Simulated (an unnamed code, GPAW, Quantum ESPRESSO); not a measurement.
## Simulated XPS, UPS and emission spectra of Mg3Sb2

Wanted: projected DOS of Mg3Sb2, weighted into photoemission and X-ray emission spectra, at several levels of theory.

Calculated with the unnamed code, Quantum ESPRESSO 7.5 and GPAW 26.7.0; DFT, PBE, plane-wave PAW, default files, scalar-relativistic, in the first sound run; inputs show where later runs differ.

The database entry behind the starting cell differs from later determinations by our own check (about 0.5 % long), so it need not match the best structure at ambient conditions.

### Step 1. Set-up

The structure is trigonal, space group P-3m1 (No. 164). The conventional cell has a = 4.582 Å, b = 4.582 Å, c = 7.244 Å, α = 90.00°, β = 90.00°, γ = 120.00°. Nearest to Sb lie 7 Mg at 2.82 to 3.15 Å. Mg has 6 Sb at 3.15 Å nearest. Nearest to Mg lie 4 Sb at 2.82 to 2.86 Å. Farther neighbours are not listed.

As a file:

```cif
data_structure
_symmetry_space_group_name_H-M 'P 1'
_symmetry_Int_Tables_number 1
_cell_length_a 4.5820
_cell_length_b 4.5820
_cell_length_c 7.2440
_cell_angle_alpha 90.000
_cell_angle_beta 90.000
_cell_angle_gamma 120.000
_cell_volume 131.71
loop_
_atom_site_label
_atom_site_type_symbol
_atom_site_fract_x
_atom_site_fract_y
_atom_site_fract_z
_atom_site_occupancy
Sb1 Sb 0.66667 0.33333 0.76500 1
Sb2 Sb 0.33333 0.66667 0.23500 1
Mg3 Mg 0.00000 0.00000 0.00000 1
Mg4 Mg 0.66667 0.33333 0.37000 1
Mg5 Mg 0.33333 0.66667 0.63000 1
```

### Step 2. The base run

The base run gives the projected DOS, from which the spectra are built. The DOS is taken on a denser mesh than the density.

input.yaml reads:

```yaml
crystal:
  lattice:
    - [4.582, 0.0, 0.0]
    - [-2.291, 3.9681284001, 0.0]
    - [0.0, 0.0, 7.244]
  atoms:
    - { symbol: Sb, position: [0.6666666667, 0.3333333333, 0.765] }
    - { symbol: Sb, position: [0.3333333333, 0.6666666667, 0.235] }
    - { symbol: Mg, position: [0.0, 0.0, 0.0] }
    - { symbol: Mg, position: [0.6666666667, 0.3333333333, 0.37] }
    - { symbol: Mg, position: [0.3333333333, 0.6666666667, 0.63] }
kpoints:
  mp_grid: { grid: [12, 12, 6] }
  band_path:
    path:
      - [[0.0, 0.0, 0.0], [0.5, 0.0, 0.0], [0.333333, 0.333333, 0.0], [0.0, 0.0, 0.0], [0.0, 0.0, 0.5], [0.5, 0.0, 0.5], [0.333333, 0.333333, 0.5], [0.0, 0.0, 0.5]]
      - [[0.5, 0.0, 0.5], [0.5, 0.0, 0.0]]
      - [[0.333333, 0.333333, 0.5], [0.333333, 0.333333, 0.0]]
    npoints: 10
scf:
  occupations: { method: fermi_dirac, width: 0.05 }
  n_extra_bands: 14
hamiltonian:
  xc: pbe
  pseudopotentials: { kind: paw }
output:
  forces: true
  stress: true
  dos:
    projected: true
    de: 0.05
    e_range: [-30, 12]
    nscf_kmesh: { grid: [18, 18, 8] }
  fatbands: true
```

On the command line:

```sh
> dft run input.yaml --threads 4 --pin off --max-ram 12288MiB --backend cpu --events-out ev --progress --plain --runs-dir out
```

Numbers of over 12 decimals in the logs are rounded to 6 here.

The program printed:

```text
scf.n_extra_bands = 14 over 30 filled bands (N_el = 60.0): the run solves 44 bands
Engine: dft, x86_64-unknown-linux-gnu
Pseudopotentials: kind: paw
Pseudopotential: Sb, paw, valence charge 15, recommended cutoff 420 eV (normal), Sb.paw
Pseudopotential: Mg, paw, valence charge 10, recommended cutoff 420 eV (normal), Mg.paw
Functional definition: PBE
  parameter kappa = 0.804
  parameter beta = 0.066725
  exchange = pbe_x(kappa = kappa, mu = beta*pi^2/3)
  correlation = pbe_c(beta = beta)
Crystal: 5 atoms, lattice volume = 131.710 Å³
Basis set: ecut = 420 eV, 2599 PW (Γ), exchange–correlation on 64×64×100 points (8 copies of the dense FFT grid, shifted against one another)
Bands: 44, of which v1, the nominal top of the filled ones, is band 30 counted from 1 (29 counted from 0)
Symmetry: 12 space group operations
Space group: P-3m1 (ITA 164), of the structure as read, at distance tolerance 5.1e-5 Å
k-points: 100 of 864
Non-local potential: Sb, projectors of the file, l = 0: 2, l = 1: 2, l = 2: 2, l = 3: 2
Non-local potential: Mg, projectors of the file, l = 0: 3, l = 1: 2, l = 2: 1
PAW form: soft (Blöchl's): semilocal exchange-correlation on the pseudo side does not see the compensation charge
PAW one-centre angular grid: Sb, 590 points (default); XC on 64 Gauss nodes
PAW one-centre angular grid: Mg, 110 points (default); XC on 64 Gauss nodes
Initial density: superposition of atomic densities (neutral atoms: chi_scale 0, normalization atom), corrected by the library's trained network
Initial wavefunctions: pseudopotential atomic-orbital guess
Functional: x = pbe(κ = 0.804, μ = 0.219515), c = pbe(β = 0.066725)
SCF iter   1: F=—  HF=-18742.244873 eV  |F-HF|=—  |Δ(HF+E_count)|=         —  Δρ=1.93e-3  dr2=1.14e-2  ethr=1.77e-3  ⟨swp⟩=8.5  Hψ=22419  notcnv=0  defer=306
preconditioner: auto → Resta (q_TF=auto, 2.393 Å⁻¹)  ε∞=2.8  [insulator: Δε(μ)=0.174 eV  Ē_g=9.521 eV  σ=0.050 eV  W_gap=0.69  n_scr=34 (ndim 8)  ℏωp=12.9 eV  f_vac=0.023  D(μ)=0.07/eV (n_scr^D=0)  ε∞_Penn≈2.8]
SCF iter   2: F=—  HF=-18742.241510 eV  |F-HF|=—  |Δ(HF+E_count)|=   3.36e-3  Δρ=1.23e-3  dr2=4.01e-3  ethr=1.90e-5  ⟨swp⟩=2.0  Hψ=6726  notcnv=0  defer=461
SCF iter   3: F=—  HF=-18742.241173 eV  |F-HF|=—  |Δ(HF+E_count)|=   3.37e-4  Δρ=4.34e-4  dr2=8.76e-4  ethr=6.68e-6  ⟨swp⟩=2.0  Hψ=4572  notcnv=0  defer=461
SCF iter   4: F=—  HF=-18742.241076 eV  |F-HF|=—  |Δ(HF+E_count)|=   9.70e-5  Δρ=1.93e-4  dr2=9.53e-5  ethr=1.46e-6  ⟨swp⟩=2.0  Hψ=4065  notcnv=0  defer=461
SCF iter   5: F=—  HF=-18742.241028 eV  |F-HF|=—  |Δ(HF+E_count)|=   4.83e-5  Δρ=1.16e-4  dr2=2.34e-5  ethr=1.59e-7  ⟨swp⟩=2.0  Hψ=5516  notcnv=0  defer=461
SCF iter   6: F=—  HF=-18742.241019 eV  |F-HF|=—  |Δ(HF+E_count)|=   8.78e-6  Δρ=3.58e-5  dr2=3.70e-6  ethr=3.90e-8  ⟨swp⟩=2.0  Hψ=5512  notcnv=0  defer=461
SCF iter   7: F=-18742.241018 eV  HF=-18742.241018 eV  |F-HF|=5.29e-9  |Δ(HF+E_count)|=   6.75e-7  Δρ=5.32e-6  dr2=7.75e-8  ethr=1.67e-10  ⟨swp⟩=11.9  Hψ=26793  notcnv=0
SCF 1 converged in 7 iterations: F = -18742.241018 eV  dr2 = 7.75e-8
  greatest PAW one-centre occupation: 1.000 electrons in one spin orbital (limit 2), on the Mg atom at site 4 (counted from 0), in its partial waves of l = 0
NSCF: frozen V_eff on 93 k-points
NSCF: frozen V_eff on 266 k-points
SCF converged after 7 iterations
Free energy (F): -18742.241018 eV
Harris-Foulkes:  -18742.241018 eV  (|F-HF|=5.29e-9)
Internal energy: -18742.240509 eV  (E = F + TS)
E sigma→0 (E₀):  -18742.240764 eV
Entropy (-TS):   -0.000509 eV (-0.102 meV/atom)
Fermi energy:    7.276788 eV
--- Per-component energies (eV) ---
  E_band       = -1433.597771
  E_kinetic    = 642.968392
  E_local      = -8340.147667  (includes V_loc(G=0)·N_el)
  E_nonlocal   = 1013.143707
  E_hartree    = 3318.415996
  E_xc         = -363.924033
  E_vxc        = -305.069008  (∫ρ·V_xc dr)
  E_paw        = -10032.266666  (= ΣΔE_a)
  E_vpaw       = -1081.341733  (= ΣTr[D̂ρ^β])
  E_aug_tail   = -0.000012  (compensation charges beyond the density's cutoff)
  E_ewald      = -4980.430225
  E_smearing   = -0.000509  (= −TS)
  E_closure    = 0.000000  (closes the sum)
  Σ components = -18742.241018   (vs F -18742.241018, Δ=0.00e0)
--- Forces (eV/Å), atoms counted from 1 ---
  atom   1  Sb     0.00000000    -0.00000000     0.47871052
  atom   2  Sb    -0.00000000     0.00000000    -0.47871052
  atom   3  Mg    -0.00000000     0.00000000     0.00000000
  atom   4  Mg    -0.00000000     0.00000000    -0.15257171
  atom   5  Mg    -0.00000000    -0.00000000     0.15257171
  max |Σ_I F_I| component: 2.78e-17 eV/Å
--- Stress (GPa, compression-positive) ---
        0.652624       0.000000      -0.000000
       -0.000000       0.652624      -0.000000
       -0.000000       0.000000       1.403735
  P = ⅓ Tr σ = 0.9030 GPa (9.030 kbar)
--- Band table (eV; the first three rows and the last of 100) ---
  k-point 0: bands = [... 26 lower, 6.1578, 6.8712, 6.8712, 7.1856, 8.3547, 8.5346, 10.3469, 10.3469, ... 10 higher]
  k-point 1: bands = [... 26 lower, 6.1994, 6.4482, 6.8246, 6.8246, 8.5923, 8.8993, 10.2235, 10.2235, ... 10 higher]
  k-point 2: bands = [... 26 lower, 6.3125, 6.3125, 6.7002, 6.7002, 8.8081, 9.2670, 10.0778, 10.0778, ... 10 higher]
  k-point 99: bands = [... 26 lower, 3.3881, 3.8952, 6.2484, 6.2484, 9.1420, 9.1420, 9.6831, 9.8498, ... 10 higher]
```

Wall time 22 s (4 threads of Intel Xeon Platinum 8375C at 2.90GHz (Ice Lake), shared host); peak memory 1.1 GiB; 81 s of CPU time.

Reading the cycles: dr2 is the Hartree energy of the density residual (eV), the measure of convergence; HF is the Harris–Foulkes estimate of the energy, which meets the free energy F at convergence.

Numbers from this step:

| Item | Value |
| --- | --- |
| free energy | -18742.2410 eV |
| energy at zero smearing | -18742.2408 eV |
| smearing term TS | 5.09e-4 eV |
| Fermi energy | 7.277 eV |
| symmetry operations | 12 |
| pressure | 0.9030 GPa |
| gap on the k-mesh | 0.2171 eV |
| zero of energy | valence-band maximum |
| share of occupied states in no projected shell | 0.0142 of the occupied states in the window |
| gap on the path | 0.2936 eV |
| least direct gap on the path | 1.169 eV |
| valence top on path | 0 eV |

Electronic bands along the path, in eV, zero at the valence-band maximum; v1 is the highest filled band, c1 the lowest empty one:

| point | v4 | v3 | v2 | v1 | c1 | c2 | c3 | c4 |
| --- | --- | --- | --- | --- | --- | --- | --- | --- |
| Γ | -1.03 | -0.31 | -0.31 | 0.00 | 1.17 | 1.35 | 3.16 | 3.16 |
| halfway | -2.39 | -1.75 | -0.64 | -0.52 | 1.27 | 2.36 | 2.85 | 3.33 |
| M | -3.13 | -2.19 | -2.15 | -0.82 | 0.56 | 2.07 | 2.15 | 2.91 |
| halfway | -3.02 | -2.96 | -2.11 | -1.70 | 0.80 | 2.18 | 3.38 | 3.92 |
| K | -3.50 | -2.46 | -2.46 | -2.42 | 0.29 | 4.25 | 4.51 | 4.51 |
| halfway | -3.08 | -1.87 | -1.10 | -0.81 | 1.65 | 2.76 | 2.85 | 3.36 |
| Γ | -1.03 | -0.31 | -0.31 | 0.00 | 1.17 | 1.35 | 3.16 | 3.16 |
| halfway | -0.94 | -0.94 | -0.42 | -0.42 | 1.50 | 1.97 | 2.95 | 2.95 |
| A | -0.77 | -0.77 | -0.60 | -0.60 | 1.88 | 1.96 | 2.85 | 2.85 |
| halfway | -1.94 | -1.63 | -1.28 | -1.22 | 1.06 | 2.02 | 3.42 | 3.56 |
| L | -1.67 | -1.64 | -1.60 | -1.46 | 0.52 | 1.43 | 1.85 | 2.40 |
| halfway | -2.89 | -2.63 | -1.13 | -1.05 | 1.34 | 1.69 | 2.83 | 2.91 |
| H | -3.80 | -3.29 | -0.94 | -0.94 | 1.96 | 1.96 | 2.50 | 2.66 |
| halfway | -2.03 | -2.00 | -1.52 | -1.44 | 1.74 | 2.71 | 3.09 | 3.58 |
| A | -0.77 | -0.77 | -0.60 | -0.60 | 1.88 | 1.96 | 2.85 | 2.85 |
| jump to L | -1.67 | -1.64 | -1.60 | -1.46 | 0.52 | 1.43 | 1.85 | 2.40 |
| halfway | -2.57 | -2.05 | -1.48 | -1.12 | 0.45 | 1.28 | 2.75 | 3.51 |
| M | -3.13 | -2.19 | -2.15 | -0.82 | 0.56 | 2.07 | 2.15 | 2.91 |
| jump to H | -3.80 | -3.29 | -0.94 | -0.94 | 1.96 | 1.96 | 2.50 | 2.66 |
| halfway | -3.93 | -2.83 | -1.69 | -1.69 | 1.03 | 3.05 | 3.05 | 4.08 |
| K | -3.50 | -2.46 | -2.46 | -2.42 | 0.29 | 4.25 | 4.51 | 4.51 |

Of the projections kept (Sb s, Sb p, Mg s, not projected), the largest for each band there; the rest of the weight can lie on other orbitals:

| point | v4 | v3 | v2 | v1 | c1 | c2 | c3 | c4 |
| --- | --- | --- | --- | --- | --- | --- | --- | --- |
| Γ | Sb p 0.94 | Sb p 0.97 | Sb p 0.97 | Sb p 0.94 | Mg s 0.54 | Mg s 0.73 | not projected 0.99 | not projected 0.99 |
| M | Sb p 0.90 | Sb p 0.95 | Sb p 0.65 | Sb p 0.97 | Mg s 0.59 | not projected 0.40 | not projected 0.72 | not projected 1.00 |
| K | Sb p 0.64 | Sb p 0.87 | Sb p 0.87 | Sb p 0.95 | Mg s 0.46 | not projected 0.71 | Mg s 0.44 | Mg s 0.44 |
| Γ | Sb p 0.94 | Sb p 0.97 | Sb p 0.97 | Sb p 0.94 | Mg s 0.54 | Mg s 0.73 | not projected 0.99 | not projected 0.99 |
| A | Sb p 0.94 | Sb p 0.94 | Sb p 0.98 | Sb p 0.98 | not projected 0.57 | Mg s 0.65 | not projected 0.99 | not projected 0.99 |
| L | Sb p 0.95 | Sb p 0.92 | Sb p 0.76 | Sb p 0.94 | Mg s 0.72 | not projected 0.96 | Mg s 0.52 | not projected 0.94 |

The DOS has structure finer than the step of the table below, so its rows give means over 1 eV, whole bins alone (the curve runs from -29.6 to 6.38 eV). Peaks (eV: height): total -28.1: 200; Sb 5p -4.2: 3.06, -3.6: 1.98, -1.0: 4.18; Sb 5s -8.7: 6.28; Mg 3s -4.2: 1.21, 1.0: 0.927, 1.7: 0.969, 2.5: 0.903; Mg 3p* 3.2: 3.47, 4.2: 2.90, 5.2: 3.01, 5.6: 3.24.

* holds the states left over by the projection beside any projected weight of its own. DOS against E, zero at the valence-band maximum; means over each step; values in states/eV/cell:

```csv
E (eV),total,Sb 5p,Sb 5s,Mg 3s,Mg 3p*,Sb 4d
-29,0,0,0,0,0,0
-28,20.0,3.7e-4,2.4e-5,0.00526,6.8e-5,20.0
-27,0,0,0,0,0,0
-26,0,0,0,0,0,0
-25,0,0,0,0,0,0
-24,0,0,0,0,0,0
-23,0,0,0,0,0,0
-22,0,0,0,0,0,0
-21,0,0,0,0,0,0
-20,0,0,0,0,0,0
-19,0,0,0,0,0,0
-18,0,0,0,0,0,0
-17,0,0,0,0,0,0
-16,0,0,0,0,0,0
-15,0,0,0,0,0,0
-14,0,0,0,0,0,0
-13,0,0,0,0,0,0
-12,0,0,0,0,0,0
-11,0,0,0,0,0,0
-10,0.682,0.0110,0.428,0.241,0.00144,0
-9,3.32,0.0486,2.86,0.383,0.0236,2.1e-4
-8,0,0,0,0,0,0
-7,0,0,0,0,0,0
-6,0,0,0,0,0,0
-5,0.365,0.237,0.00649,0.119,0.00233,0
-4,2.93,2.01,0.146,0.736,0.0396,6.8e-4
-3,2.21,1.67,0.116,0.343,0.0748,5.9e-4
-2,3.11,2.65,0.0600,0.214,0.183,5.2e-4
-1,3.13,2.84,0.0238,0.0914,0.180,2.6e-4
0,0.321,0.249,0.00458,0.0480,0.0199,0
1,1.35,0.230,0.0425,0.732,0.347,0.00107
2,2.43,0.289,0.0988,0.730,1.31,7.9e-4
3,3.63,0.375,0.0721,0.638,2.54,7.2e-4
4,3.34,0.312,0.0430,0.429,2.56,4.1e-4
5,3.26,0.268,0.0288,0.371,2.59,2.8e-4
```

Sums over each group's atoms; a table of it gives point samples, which can step over narrow peaks. DOS of the group against E, zero at the valence-band maximum; values in states/eV:

```csv
E (eV),Sb1: Sb 5p,Sb1: Sb 5s,Mg4: Mg 3s,Mg3: Mg 3s,Sb1: Sb 4d
-28,2.5e-4,1.6e-5,0.00255,9.6e-4,13.3
-26,0,0,0,0,0
-24,0,0,0,0,0
-22,0,0,0,0,0
-20,0,0,0,0,0
-18,0,0,0,0,0
-16,0,0,0,0,0
-14,0,0,0,0,0
-12,0,0,0,0,0
-10,0.00707,0.387,0.187,0.0872,0
-8,0,0,0,0,0
-6,0,0,0,0,0
-4,2.08,0.165,0.487,0.237,7.0e-4
-2,2.79,0.0585,0.149,0.0681,5.5e-4
0,0.0374,2.1e-4,2.1e-4,1.5e-5,0
2,0.251,0.100,0.435,0.196,6.6e-4
4,0.330,0.0466,0.329,0.122,4.1e-4
6,0.172,0.0186,0.177,0.0706,1.8e-4
```

Simulated valence spectra by photon energy, shown to 13 eV, since a deeper line would dwarf them at some energies; the 100 % can be that line's tail at the edge; this run's widths, added to any smearing of the DOS itself: Gaussian 0.15 eV, Lorentzian 0.05 eV plus 0.08 an eV of depth. Table of intensity by binding energy, zero at the valence-band maximum; values in % of the maximum within 13 eV:

```csv
binding energy (eV),21.2 eV,40.8 eV,1486.7 eV,5414.7 eV,5950 eV
-1,1.05,1.18,3.11,1.50,1.41
0,4.65,4.76,6.80,4.35,4.12
1,95.6,95.1,95.4,74.0,70.6
2,75.0,78.0,78.2,60.6,57.9
3,48.0,54.6,55.8,43.3,41.5
4,52.9,64.7,63.5,48.7,46.7
5,8.52,10.9,13.4,9.19,8.78
6,1.77,2.81,7.01,4.43,4.27
7,0.920,2.61,8.61,6.37,6.24
8,0.915,6.79,20.5,19.9,19.8
9,2.87,34.1,89.3,98.6,98.6
10,1.45,12.6,30.6,29.9,29.7
11,0.400,2.68,11.0,7.57,7.39
12,-,1.13,8.40,4.09,3.90
```

Maxima picked by a test of local sharpness, so broad peaks and shoulders can be missing; peaks within 0.45 eV of a curve's cut are left out. Valence peaks, by row:

```
photon energy (eV)  binding energy (eV)  height (% of the maximum within 13 eV)  main shell  its share (%)
              21.2                4.148                                   55.59       Sb 5p           95.3
              21.2                1.098                                     100       Sb 5p          99.34
              40.8                8.998                                   34.25       Sb 5s          76.79
              40.8                4.148                                   68.34       Sb 5p          73.36
              40.8                1.098                                     100       Sb 5p             94
              1487                28.15                                    1193       Sb 4d          99.99
              1487                8.948                                   90.41       Sb 5s          90.82
              1487                4.148                                   65.96       Sb 5p          76.56
              1487                1.098                                     100       Sb 5p          94.69
              5415                28.15                                   293.6       Sb 4d          99.97
              5415                8.948                                     100       Sb 5s           96.7
              5415                4.098                                   50.22       Sb 5p          78.81
              5415                1.098                                   77.59       Sb 5p          96.05
              5950                28.15                                     255       Sb 4d          99.97
              5950                8.948                                     100       Sb 5s          96.98
              5950                4.098                                   48.09       Sb 5p           78.5
              5950                1.098                                   74.02       Sb 5p          96.01
```

Shapes are the site's partial DOS without matrix elements, which overweights lines from ligand s bands. Intensity, Mg L2,3 against emission energy less the core level's binding energy, zero at the valence-band maximum; read off at these points:

| emission energy less the core level's binding energy (eV) | intensity, Mg L2,3 (% of the unpolarised maximum) |
| --- | --- |
| -29.0 | 0.177 |
| -28.0 | 0.252 |
| -27.0 | 0.156 |
| -26.0 | 0.103 |
| -25.0 | 0.0885 |
| -24.0 | 0.0873 |
| -23.0 | 0.0925 |
| -22.0 | 0.102 |
| -21.0 | 0.116 |
| -20.0 | 0.134 |
| -19.0 | 0.159 |
| -18.0 | 0.193 |
| -17.0 | 0.241 |
| -16.0 | 0.311 |
| -15.0 | 0.419 |
| -14.0 | 0.603 |
| -13.0 | 0.956 |
| -12.0 | 1.80 |
| -11.0 | 4.95 |
| -10.0 | 28.4 |
| -9.3 | 46.9 |
| -9.0 | 41.1 |
| -8.0 | 6.85 |
| -7.0 | 2.94 |
| -6.0 | 3.33 |
| -5.0 | 16.8 |
| -4.2 | 99.2 |
| -4.0 | 91.3 |
| -3.0 | 49.9 |
| -2.0 | 31.6 |
| -1.0 | 15.3 |
| 0.0 | 1.12 |
| 1.0 | 0.588 |

The broadened DOS, unweighted empty DOS by E, zero at the valence-band maximum; read off at these points:

| E (eV) | broadened DOS, unweighted empty DOS (states/eV/cell) |
| --- | --- |
| -0.97 | 0 |
| -0.77 | 0 |
| -0.57 | 4.8e-6 |
| -0.47 | 3.3e-5 |
| -0.27 | 9.0e-4 |
| -0.07 | 0.0117 |
| 0.03 | 0.0328 |
| 0.13 | 0.0782 |
| 0.33 | 0.290 |
| 0.43 | 0.462 |
| 0.63 | 0.873 |
| 0.83 | 1.23 |
| 1.03 | 1.43 |
| 1.23 | 1.57 |
| 1.43 | 1.82 |
| 1.53 | 1.99 |
| 1.73 | 2.26 |
| 1.93 | 2.34 |
| 2.13 | 2.42 |
| 2.33 | 2.73 |
| 2.43 | 2.96 |
| 2.63 | 3.34 |
| 2.83 | 3.54 |
| 3.03 | 3.69 |
| 3.13 | 3.73 |
| 3.23 | 3.72 |
| 3.33 | 3.64 |
| 3.53 | 3.42 |
| 3.73 | 3.37 |
| 3.93 | 3.46 |
| 4.13 | 3.44 |
| 4.33 | 3.22 |
| 4.43 | 3.10 |
| 4.63 | 3.02 |
| 4.83 | 3.18 |
| 5.03 | 3.40 |
| 5.23 | 3.47 |
| 5.33 | 3.47 |
| 5.53 | 3.51 |
| 5.73 | 3.47 |

Recipe: projected DOS times atomic cross section and asymmetry factor (unpolarised light, 90° from the beam), occupied states only, Fermi edge at 20 K, a Lorentzian width of 0.05 eV growing by 0.08 eV per eV of binding energy, and a resolution of 0.15 eV. Curves are cut 10 eV under the photon energy, above any shell that the free atom's threshold puts out of reach, or at the lower edge of the window: 11.2 eV at 21.2 eV, 27.1 eV at 40.8 eV, 29.6 eV at 1486.7 eV, 29.6 eV at 5414.7 eV and 29.6 eV at 5950 eV. A star in tables and legends marks shells that hold the states left over by the projection (1.4 % of the filled ones), a stand-in for orbitals that the files don't project on. Matrix elements of the solid and inelastic losses aren't modelled, nor non-dipole terms, which matter above 3 keV.

How the area divides among the shells (%):

```csv
shell,21.2 eV,40.8 eV,1486.7 eV,5414.7 eV,5950 eV
Sb 5s,0.4,13.3,3.8,14.1,15.6
Sb 5p,96.8,71.7,6.7,16.5,17.4
Sb 4d,0.0,0.0,89.0,68.6,66.1
Mg 3s,2.7,13.4,0.6,0.8,0.8
Mg 3p*,0.1,1.5,0.0,0.0,0.0
```

(Continued in part 2 of 8.)

[Logs are printed without paths, hosts, clocks, repeated set-up lines and the standing remarks that a program may print on its own settings, such as how far it seeks lower states.]

[Hosts, paths, dates, database ids (printed as entryN), source tags and the programs' standing remarks are cut or masked in the printed files.]

[Maps of the electrostatic potential energy from the unnamed code leave out the sawtooth potential of an applied field or a dipole correction, so their vacuum need not be flat; work functions include it.]

[Peak lists hold at most the 14 tallest peaks of each spectrum; further lines can be left out.]
